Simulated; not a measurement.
# GaSb (F-43m): a volume series of phonon spectra, part 2 of 4

Aim: how the vibrations of GaSb shift with volume, and the expansion that follows.

DFT PBEsol, scalar-relativistic, plane waves, PAW; PAW set soft_1.

So far. Step 2 (A first coarse run): The start is under -0.072 GPa at this level and looks like a metal on this mesh. Step 4 (Relaxing to small residual forces and stress): The residual pressure is -8.7e-5 GPa, small enough for phonons.

The database entry behind the starting cell differs from later determinations by our own check (about 0.4 % long), so it need not match the best structure at ambient conditions.

In doubt: the program warns that the response may not be converged on this k-mesh (step 5), which bears on dielectric and field responses.

**5. Phonons, V/V0 1**

The same q-mesh and k-mesh are kept at every volume, so that much of their error can cancel in the differences.

input.yaml

```yaml
crystal:
  lattice:
    - [0.0, 3.0557683154, 3.0557683154]
    - [3.0557683154, 0.0, 3.0557683154]
    - [3.0557683154, 3.0557683154, 0.0]
  atoms:
    - { symbol: Ga, position: [0.0, 0.0, 0.0] }
    - { symbol: Sb, position: [0.25, 0.25, 0.25] }
kpoints:
  mp_grid: { grid: [12, 12, 12] }
hamiltonian:
  xc: pbesol
  pseudopotentials: { kind: paw, paw: { folder: soft_1 }, xc_functional: pbe }
scf:
  occupations: { method: methfessel_paxton, width: 0.2 }
  lower_state_search: "off"
output:
  eigenvalues: true
phonons:
  method: dfpt
  qmesh: [4, 4, 4]
  temperatures: { t_max: 1000, t_step: 50 }
  qpath:
    path:
      - [[0.0, 0.0, 0.0], [-0.5, -0.5, 0.0], [-0.375, -0.375, 0.25]]
      - [[-0.375, 0.0, 0.375], [0.0, 0.0, 0.0], [0.0, 0.0, 0.5], [-0.5, -0.25, 0.25], [-0.5, -0.5, 0.0]]
    npoints: 10
```

Command:

```bash
$ dft run input.yaml --threads 8 --pin off --max-ram 16384MiB --backend cpu --events-out ev --progress --plain --runs-dir out
```

Numbers of over 12 decimals in the logs are rounded to 6 here.

Output:

```text
Warning: phonons: the dynamical matrix that this run interpolates holds no multipole term above the dipole-dipole one, and a site of this crystal is no centre of inversion, so its interpolated transverse optical and acoustic branches and sound speeds can stay off near Gamma, and the density of states and the thermodynamics with them. What a run solves at a wave vector of phonons.qpoints, Gamma apart, where the deck admits one, is free of this, and under fd what a larger phonons.supercell samples
[...]
Crystal: 2 atoms, lattice volume = 57.068 Å³
Basis set: ecut = 420 eV, 1139 PW (Γ), exchange–correlation on 60×60×60 points (8 copies of the dense FFT grid, shifted against one another)
Bands: 18, of which v1, the nominal top of the filled ones, is band 14 counted from 1 (13 counted from 0)
Symmetry: 24 space group operations
k-points: 72 of 1728 (time reversal used)
[...]
SCF iter   1: F=—  HF=-10151.700692 eV  |F-HF|=—  |Δ(HF+E_count)|=         —  Δρ=3.17e-2  dr2=4.10e-1  ethr=3.10e-3  ⟨swp⟩=5.6  Hψ=6698  notcnv=0
[...]
SCF iter   9: F=-10151.616557 eV  HF=-10151.616557 eV  |F-HF|=1.64e-11  |Δ(HF+E_count)|=  3.80e-10  S|Δr|=    0.00e0  Δρ=1.79e-7  dr2=9.52e-12  ethr=1.00e-12  ⟨swp⟩=5.0  Hψ=7217  notcnv=0
SCF 1 converged in 9 iterations: F = -10151.616557 eV  dr2 = 9.52e-12
[...]
SCF iter   6: F=-10151.616557 eV  HF=-10151.616557 eV  |F-HF|=1.82e-12  |Δ(HF+E_count)|=  9.09e-12  S|Δr|=    0.00e0  Δρ=1.20e-7  dr2=3.64e-12  ethr=1.00e-12  ⟨swp⟩=2.4  Hψ=2828  notcnv=0
SCF 2 converged in 6 iterations: F = -10151.616557 eV  dr2 = 3.64e-12
k-points: 280 of 1728 (irreducible under 4 space group operations, time reversal used)
[...]
SCF iter   5: F=-10151.616689 eV  HF=-10151.616689 eV  |F-HF|=3.64e-12  |Δ(HF+E_count)|=  1.67e-10  Δρ=1.35e-7  dr2=6.43e-12  ethr=1.00e-12  ⟨swp⟩=6.6  Hψ=20994  notcnv=0
SCF 3 converged in 5 iterations: F = -10151.616689 eV  dr2 = 6.43e-12
NSCF: frozen V_eff on 28 k-points
DFPT response loops at Γ: preconditioner auto → Resta (q_TF=auto, 2.423 Å⁻¹)  ε∞=107.9 (no band partly filled); β = 1.00, the filter's whole step (`scf.mixing.beta` (0.50) is not read by the response loops at its default; to damp them type it under 1.00, their step now; it binds the ground state too); Broyden in place of MSR1
k-points: 621 of 4096 (irreducible under 4 space group operations, time reversal used)
[...]
SCF iter   5: F=-10151.617431 eV  HF=-10151.617431 eV  |F-HF|=3.64e-12  |Δ(HF+E_count)|=  1.82e-10  Δρ=3.28e-7  dr2=2.88e-11  ethr=1.00e-12  ⟨swp⟩=6.7  Hψ=50377  notcnv=0
SCF 4 converged in 5 iterations: F = -10151.617431 eV  dr2 = 2.88e-11
[...]
WARN: field response: the 16×16×16 k-mesh looks too coarse for the field response at k = (0.0000, 0.0000, 0.0000), direct gap 0.005 eV: take ε∞, Z* and everything formed from them as unconverged in the mesh. The response there varies over an interband length of 8.54 Å as this mesh's differences read it, which a coarse mesh reads short; the mesh's real-space period, 69.1 Å, is under 14 times that, 119.6 Å: inside a basis, on 16×16×16 points, no mesh in reach settles the response, and the basis was left for a k-mesh; the unit cell's calculation goes to no denser one, since its bounds end there (phonons.dielectric has them); [rest of the remark cut]
[...]
DFPT response loops at q = (0, 0, 0) (fractional): preconditioner auto → Kerker (q_TF=auto, 2.423 Å⁻¹) (partly filled bands, converged f_vac=0.078); β = 1.00, the filter's whole step (`scf.mixing.beta` (0.50) is not read by the response loops under this deck's `scf.mixing.preconditioner`; to damp them name `kerker` or `kerker_dos`, under which they read `scf.mixing.beta`, and type it under 1.00, their step now; both keys bind the ground state too); Broyden in place of MSR1
[...]
SCF converged after 9 iterations
[...]
Free energy (F): -10151.616557 eV
[...]
Internal energy: -10151.616947 eV  (E = F + TS)
E sigma→0 (E₀):  -10151.616655 eV
Entropy (-TS):   0.000390 eV (0.195 meV/atom)
Fermi energy:    7.765759 eV
[...]
--- Band table (eV; the first three rows and the last of 72) ---
  k-point 0: bands = [... 10 lower, -3.8072, 7.7180, 7.7180, 7.7180, 7.7233, 10.4877, 10.4877, 10.4877]
  k-point 1: bands = [... 10 lower, -3.7353, 6.3957, 7.5937, 7.5937, 8.5988, 10.6585, 10.6585, 10.7343]
  k-point 2: bands = [... 10 lower, -3.5238, 4.9952, 7.3132, 7.3132, 8.7017, 11.0325, 11.0325, 11.6355]
  k-point 71: bands = [... 10 lower, -1.3025, 1.0313, 4.3344, 4.5562, 11.3944, 11.9728, 12.1016, 12.4276]
--- Phonons (Γ-DFPT): 2 representative perturbations + reference (Σ response iterations 6) ---
  ASR residual: 2.724e-4 → 0.000e0 eV/Å²; symmetrization residual: 1.106e-6 eV/Å²
  ASR residual per site (eV/Å²): 2.72e-4 5.90e-5
  Γ frequencies (cm⁻¹): 0.00 0.00 0.00 218.18 218.18 218.18
  Unit cell's response to a homogeneous field, on a k mesh of 16×16×16: 1 representative field direction (Σ response iterations 11)
  ε∞ (high-frequency dielectric tensor):
       57.324983     0.000000     0.000000
       -0.000000    57.324983     0.000000
        0.000000    -0.000000    57.324983
  ε⁰ (static dielectric tensor): not given — the deck does not say what the cell's rigid motions are, and on a molecule in a box or a wire the rigid rotations would enter the sum over the modes at Γ. For a crystal or a slab, whose only rigid motions are the translations, set phonons.rigid_motions: translations.
  Born effective charges Z* (e; rows j = field, columns β = displacement):
    site 0:
         2.32911   -0.00000   -0.00000
         0.00000    2.32911    0.00000
         0.00000   -0.00000    2.32911
    site 1:
        -2.32911    0.00000    0.00000
        -0.00000   -2.32911   -0.00000
        -0.00000    0.00000   -2.32911
  Z* charge neutrality: 1.158e-5 e pre-enforcement
  k-mesh period / interband length: 69.1 Å / 8.54 Å = 8.09 at k = (0.0000, 0.0000, 0.0000), direct gap 0.005 eV — UNDER 14: by this measure the k-mesh is too coarse for the response
  optical modes at Γ without the LO–TO term, one row a degenerate level:
      ω (cm⁻¹)  modes    IR ((D/Å)²/amu)
        218.18      3             8.4686
  optical modes at Γ + LO–TO along q̂ = [1.0000, 0.0000, 0.0000]:
      ω (cm⁻¹)  modes    IR ((D/Å)²/amu)
        218.18      2             5.6458
        222.36      1             2.8229
  optical modes at Γ + LO–TO along q̂ = [0.0000, 1.0000, 0.0000]:
      ω (cm⁻¹)  modes    IR ((D/Å)²/amu)
        218.18      2             5.6458
        222.36      1             2.8229
  optical modes at Γ + LO–TO along q̂ = [0.0000, 0.0000, 1.0000]:
      ω (cm⁻¹)  modes    IR ((D/Å)²/amu)
        218.18      2             5.6458
        222.36      1             2.8229
--- Phonons (arbitrary-q DFPT): 8 irreducible q on the 4×4×4 mesh ---
  q = [0.0000, 0.0000, 0.0000] (star 1, of the zone-centre solve; hermiticity 2.85e-7, symmetrization 1.48e-12): -0.00 0.00 0.00 218.18 218.18 218.18
  q = [0.0000, 0.0000, 0.2500] (star 8, 2 solved perturbations on 936 of 1728 k-point pairs; hermiticity 1.98e-6, symmetrization 1.43e-12): 36.61 36.61 97.41 214.46 214.46 217.73
[...]
q = [0.0000, 0.2500, 0.2500] (star 6, 4 solved perturbations in 1608 linear systems a pass and spin channel, the states on 510 of 1728 k-point pairs; hermiticity 1.70e-6, symmetrization 4.90e-13): 49.08 49.08 99.34 206.78 206.78 221.57
[...]
sum rule: each row above includes the acoustic sum rule's correction from the zone centre's row sums; it moved no ω² by more than (1.03 cm⁻¹)²
  mesh force constants: q→R imaginary residual 2.00e-18; ASR residual 2.724e-4 → 0.000e0 eV/Å²; symmetrization residual 3.331e-15 eV/Å²
  interpolated dispersion: 63 rows × 6 modes
  density of states and harmonic sums: on the 20×20×20 q-mesh, interpolated from the force constants of a 4×4×4 supercell (with the dipole–dipole term)
  largest difference from the sums on the solved wave vectors: F 1.18e-2 eV, S 1.58e-5 and C_V 4.01e-6 eV/K
  zero-point energy: 0.052942 eV/cell   skipped modes (ω ≤ 0): 3   left out of the sums: 6.25e-5 of the cell's modes: C_V's classical limit lies that fraction below 3 k_B per atom; for a crystal, a wire or a layer, F and S can be off by more, and a phonons.interpolated_qmesh denser along its periods is the remedy for the sampling
```

It took 4.1 min on 8 threads of Arm Neoverse V2, shared host; peak memory 4.1 GiB; 31 min of CPU time.

This step gave:

```yaml
gamma_frequencies: 0, 0, 0, 218.2, 218.2, 218.2 cm⁻¹ (negative: imaginary)
lowest_frequency_on_the_path: 0 cm⁻¹
zero_point_energy: 0.05294 eV/cell
point_group: -43m
highest_frequency: 224.2 cm⁻¹
debye_temperature_from_the_second_moment: 293 K
```

LO-TO term included. The phonon branches at the labelled points (cm⁻¹):

| point | branch 1 | branch 2 | branch 3 | branch 4 | branch 5 | branch 6 |
| --- | --- | --- | --- | --- | --- | --- |
| Γ | 0 | 0 | 0 | 218 | 218 | 222 |
| halfway | 49 | 49 | 99 | 207 | 207 | 222 |
| X | 51 | 51 | 156 | 203 | 204 | 204 |
| halfway | 54 | 60 | 151 | 195 | 204 | 208 |
| U | 58 | 72 | 141 | 183 | 204 | 211 |
| jump to K | 58 | 72 | 141 | 183 | 204 | 211 |
| halfway | 43 | 65 | 100 | 206 | 212 | 216 |
| Γ | 0 | 0 | 0 | 218 | 218 | 222 |
| halfway | 37 | 37 | 97 | 214 | 214 | 218 |
| L | 42 | 42 | 150 | 196 | 213 | 213 |
| halfway | 57 | 69 | 136 | 184 | 208 | 212 |
| W | 72 | 76 | 137 | 177 | 205 | 208 |
| halfway | 62 | 64 | 147 | 190 | 206 | 207 |
| X | 51 | 51 | 156 | 203 | 204 | 204 |

The phonon branches as a text plot (rows in cm⁻¹):

```
    220 |********            ****************
    210 |   **** ***  ************          ********************
    201 |       ************   *               ***       ****  **
    192 |              **    **                   ****        *
    182 |                ****                         **** ***
    173 |                                                 *
    163 |
    154 |           ****                         *            ***
    145 |         **    ***                     * ***       **
    135 |                  *                   *     *******
    126 |        *          ***               *
    117 |       *                            *
    107 |                      *
     98 |      *                *           *
     89 |                        *
     79 |    **            **              *             ***
     70 |               ***  ***  **                  ********
     61 |   *          * ****   *         *         ****     **
     51 |      **********    *** *  *              ***         **
     42 |  * **                 * **     *   *******
     33 |   *                    ***       **
     23 | **                        **  * *
     14 | *                          *   *
      5 |*                            ***
         Γ           X  U|K            Γ         L        W     X
```

Tetrahedra on 20 20 20, mean over bins of 2 cm⁻¹. Table of phonon density of states by wavenumber; read off at these points:

| wavenumber (cm⁻¹) | phonon density of states (1/cm⁻¹/cell) |
| --- | --- |
| 5.0 | 8.0e-5 |
| 10.0 | 4.0e-4 |
| 15.0 | 0.00102 |
| 20.0 | 0.00204 |
| 25.0 | 0.00348 |
| 30.0 | 0.00569 |
| 35.0 | 0.00934 |
| 40.0 | 0.0182 |
| 45.0 | 0.0426 |
| 50.0 | 0.0489 |
| 53.0 | 0.0748 |
| 55.0 | 0.0731 |
| 60.0 | 0.0588 |
| 65.0 | 0.0500 |
| 70.0 | 0.0557 |
| 73.0 | 0.0717 |
| 75.0 | 0.0357 |
| 80.0 | 0.00254 |
| 85.0 | 0.00298 |
| 90.0 | 0.00367 |
| 95.0 | 0.00434 |
| 100.0 | 0.00534 |
| 105.0 | 0.00636 |
| 110.0 | 0.00795 |
| 115.0 | 0.00994 |
| 120.0 | 0.0127 |
| 125.0 | 0.0169 |
| 130.0 | 0.0265 |
| 135.0 | 0.0588 |
| 140.0 | 0.0225 |
| 145.0 | 0.0120 |
| 150.0 | 0.00478 |
| 155.0 | 4.8e-4 |
| 160.0 | 0 |
| 165.0 | 0 |
| 170.0 | 0 |
| 175.0 | 0 |
| 180.0 | 0.0280 |
| 185.0 | 0.0316 |
| 190.0 | 0.0308 |
| 195.0 | 0.0306 |
| 200.0 | 0.0275 |
| 205.0 | 0.159 |
| 210.0 | 0.173 |
| 213.0 | 0.244 |
| 215.0 | 0.112 |
| 220.0 | 0.0184 |
| 225.0 | 1.1e-4 |

Harmonic. Thermo, by row:

| T (K) | F_vib (meV/atom) | S (J/mol-atom/K) | C_V (J/mol-atom/K) |
| --- | --- | --- | --- |
| 0 | 26.47 | 0 | 0 |
| 50 | 25.34 | 6.226 | 9.479 |
| 100 | 19.67 | 15.51 | 17.36 |
| 150 | 9.54 | 23.32 | 20.9 |
| 200 | -4.23 | 29.58 | 22.5 |
| 250 | -20.93 | 34.7 | 23.33 |
| 300 | -40.05 | 39 | 23.8 |
| 350 | -61.24 | 42.69 | 24.09 |
| 400 | -84.22 | 45.92 | 24.29 |
| 450 | -108.8 | 48.79 | 24.42 |
| 500 | -134.7 | 51.37 | 24.52 |
| 550 | -162 | 53.71 | 24.59 |
| 600 | -190.4 | 55.85 | 24.65 |
| 650 | -219.8 | 57.83 | 24.69 |
| 700 | -250.3 | 59.66 | 24.73 |
| 750 | -281.6 | 61.36 | 24.75 |
| 800 | -313.9 | 62.96 | 24.77 |
| 850 | -346.9 | 64.46 | 24.79 |
| 900 | -380.6 | 65.88 | 24.81 |
| 950 | -415.1 | 67.22 | 24.82 |
| 1000 | -450.3 | 68.5 | 24.84 |

Phonopy on the run's constants, 17x17x17 mesh, Gaussian sigma 2.0 cm⁻¹. Table of modes by wavenumber; read off at these points; values in 1/cm⁻¹/cell:

| wavenumber (cm⁻¹) | Ga | Sb |
| --- | --- | --- |
| -5.0 | 1.9e-6 | 1.9e-6 |
| 0.0 | 4.0e-5 | 7.0e-5 |
| 5.0 | 1.0e-5 | 1.5e-5 |
| 10.0 | 2.3e-4 | 4.0e-4 |
| 15.0 | 3.7e-4 | 6.4e-4 |
| 20.0 | 8.4e-4 | 0.00144 |
| 25.0 | 0.00124 | 0.00213 |
| 30.0 | 0.00231 | 0.00391 |
| 35.0 | 0.00352 | 0.00588 |
| 40.0 | 0.00792 | 0.0130 |
| 45.0 | 0.0164 | 0.0263 |
| 50.0 | 0.0196 | 0.0304 |
| 55.0 | 0.0285 | 0.0427 |
| 60.0 | 0.0241 | 0.0355 |
| 65.0 | 0.0191 | 0.0277 |
| 70.0 | 0.0234 | 0.0329 |
| 75.0 | 0.0164 | 0.0228 |
| 80.0 | 8.3e-4 | 0.00152 |
| 85.0 | 0.00125 | 0.00258 |
| 90.0 | 0.00113 | 0.00240 |
| 95.0 | 0.00123 | 0.00269 |
| 100.0 | 0.00160 | 0.00361 |
| 105.0 | 0.00220 | 0.00524 |
| 110.0 | 0.00215 | 0.00538 |
| 115.0 | 0.00283 | 0.00774 |
| 120.0 | 0.00314 | 0.00960 |
| 125.0 | 0.00363 | 0.0131 |
| 130.0 | 0.00479 | 0.0238 |
| 135.0 | 0.00495 | 0.0401 |
| 140.0 | 0.00225 | 0.0215 |
| 145.0 | 0.00108 | 0.0121 |
| 150.0 | 2.7e-4 | 0.00518 |
| 155.0 | 2.2e-5 | 0.00121 |
| 160.0 | 0 | 2.5e-5 |
| 165.0 | 0 | 0 |
| 170.0 | 2.5e-6 | 0 |
| 175.0 | 0.00208 | 1.2e-4 |
| 180.0 | 0.0232 | 0.00214 |
| 185.0 | 0.0269 | 0.00390 |
| 190.0 | 0.0260 | 0.00499 |
| 195.0 | 0.0254 | 0.00654 |
| 200.0 | 0.0215 | 0.00893 |
| 205.0 | 0.0732 | 0.0450 |
| 210.0 | 0.107 | 0.0676 |
| 212.4 | 0.114 | 0.0726 |
| 215.0 | 0.0784 | 0.0482 |
| 220.0 | 0.0153 | 0.00793 |
| 225.0 | 0.00371 | 0.00193 |
| 230.0 | 1.8e-5 | 8.8e-6 |
| 235.0 | 0 | 0 |

Born charge (rows field, columns displacement) (e), principal values of the symmetric part by kind of site:

| atom | atoms with these values | low | middle | high | mean |
| --- | --- | --- | --- | --- | --- |
| Ga1 | 1 | 2.33 | 2.33 | 2.33 | 2.33 |
| Sb2 | 1 | -2.33 | -2.33 | -2.33 | -2.33 |

In full for Sb2:

```
-2.33  0.00  0.00
 0.00 -2.33  0.00
 0.00  0.00 -2.33
```

ε∞:

```
57.33  0.00  0.00
 0.00 57.33  0.00
 0.00  0.00 57.33
```

No LO-TO term. The modes at Γ (shares of kinetic energy by element, %):

```csv
mode,frequency (cm⁻¹),symmetry,Ga %,Sb %
1,0.0,T2,36,64
2,0.0,T2,36,64
3,0.0,T2,36,64
4,218.2,T2,64,36
5,218.2,T2,64,36
6,218.2,T2,64,36
```

Displacements in mode 5 (218.2 cm⁻¹), the largest set to 1:
```
Ga1  1.00  0.74  0.32
Sb2 -0.57 -0.42 -0.19
```

No mode is imaginary beyond numerical noise at the solved wavevectors.

**6. Single point at a scaled cell, V/V0 1.015**

Symmetry fixes every atom, so a single point at the scaled cell gives the energy and pressure of this member.

The cell differs from the one that the last finished run ended in (a 4.322 → 4.343 Å, b 4.322 → 4.343 Å, c 4.322 → 4.343 Å).

input.yaml, the sections that differ from step 5:

```yaml
crystal:
  lattice:
    - [0.0, 3.0709713931, 3.0709713931]
    - [3.0709713931, 0.0, 3.0709713931]
    - [3.0709713931, 3.0709713931, 0.0]
  atoms:
    - { symbol: Ga, position: [0.0, 0.0, 0.0] }
    - { symbol: Sb, position: [0.25, 0.25, 0.25] }
output:
  forces: true
  stress: true
  eigenvalues: true
# kpoints, hamiltonian, scf: as in step 5
# phonons: removed
```

Output:

```text
[...]
Crystal: 2 atoms, lattice volume = 57.924 Å³
Basis set: ecut = 420 eV, 1139 PW (Γ), exchange–correlation on 60×60×60 points (8 copies of the dense FFT grid, shifted against one another)
Bands: 18, of which v1, the nominal top of the filled ones, is band 14 counted from 1 (13 counted from 0)
Symmetry: 24 space group operations
[...]
k-points: 72 of 1728 (time reversal used)
[...]
SCF iter   1: F=—  HF=-10151.698075 eV  |F-HF|=—  |Δ(HF+E_count)|=         —  Δρ=3.13e-2  dr2=4.05e-1  ethr=3.10e-3  ⟨swp⟩=5.6  Hψ=6719  notcnv=0
[...]
SCF iter   7: F=-10151.614556 eV  HF=-10151.614556 eV  |F-HF|=1.79e-8  |Δ(HF+E_count)|=   1.04e-7  S|Δr|=    0.00e0  Δρ=6.24e-6  dr2=1.96e-8  ethr=3.57e-10  ⟨swp⟩=7.0  Hψ=6877  notcnv=0
SCF 1 converged in 7 iterations: F = -10151.614556 eV  dr2 = 1.96e-8
[...]
SCF converged after 7 iterations
[...]
Free energy (F): -10151.614556 eV
[...]
Internal energy: -10151.614992 eV  (E = F + TS)
E sigma→0 (E₀):  -10151.614665 eV
Entropy (-TS):   0.000436 eV (0.218 meV/atom)
Fermi energy:    7.567018 eV
[...]
--- Stress (GPa, compression-positive) ---
       -0.738019       0.000000      -0.000000
        0.000000      -0.738019       0.000000
        0.000000       0.000000      -0.738019
  P = ⅓ Tr σ = -0.7380 GPa (-7.380 kbar)
--- Band table (eV; the first three rows and the last of 72) ---
  k-point 0: bands = [... 10 lower, -3.8982, 7.4248, 7.5242, 7.5242, 7.5242, 10.2974, 10.2974, 10.2974]
  k-point 1: bands = [... 10 lower, -3.8276, 6.1753, 7.4032, 7.4032, 8.3441, 10.4644, 10.4644, 10.5305]
  k-point 2: bands = [... 10 lower, -3.6200, 4.8020, 7.1292, 7.1292, 8.4626, 10.8319, 10.8319, 11.3984]
  k-point 71: bands = [... 10 lower, -1.4559, 0.8999, 4.2091, 4.4289, 11.1456, 11.7727, 11.8719, 12.2351]
```

Wall time 1.1 s (8 threads); peak memory 0.46 GiB.

Numbers from this step:

| Quantity | Value |
| --- | --- |
| pressure | -0.7380 GPa |
| volume per atom | 28.96 Å³/atom |

The run ends at a pressure of -0.74 GPa.

(Part 2 of 4 ends here.)

[Logs are printed without paths, hosts, clocks, repeated set-up lines and the standing remarks that a program may print on its own settings, such as how far it seeks lower states.]

[Hosts, paths, dates, database ids (printed as entryN), source tags and the programs' standing remarks are cut or masked in the printed files.]

[A step with changed settings may run another functional than the one named; its input shows which.]

[Pressures of single members of a volume series are the stress at the run's cutoff; with an incomplete basis they can lie off −dE/dV of the same runs, and they are not shown converged.]
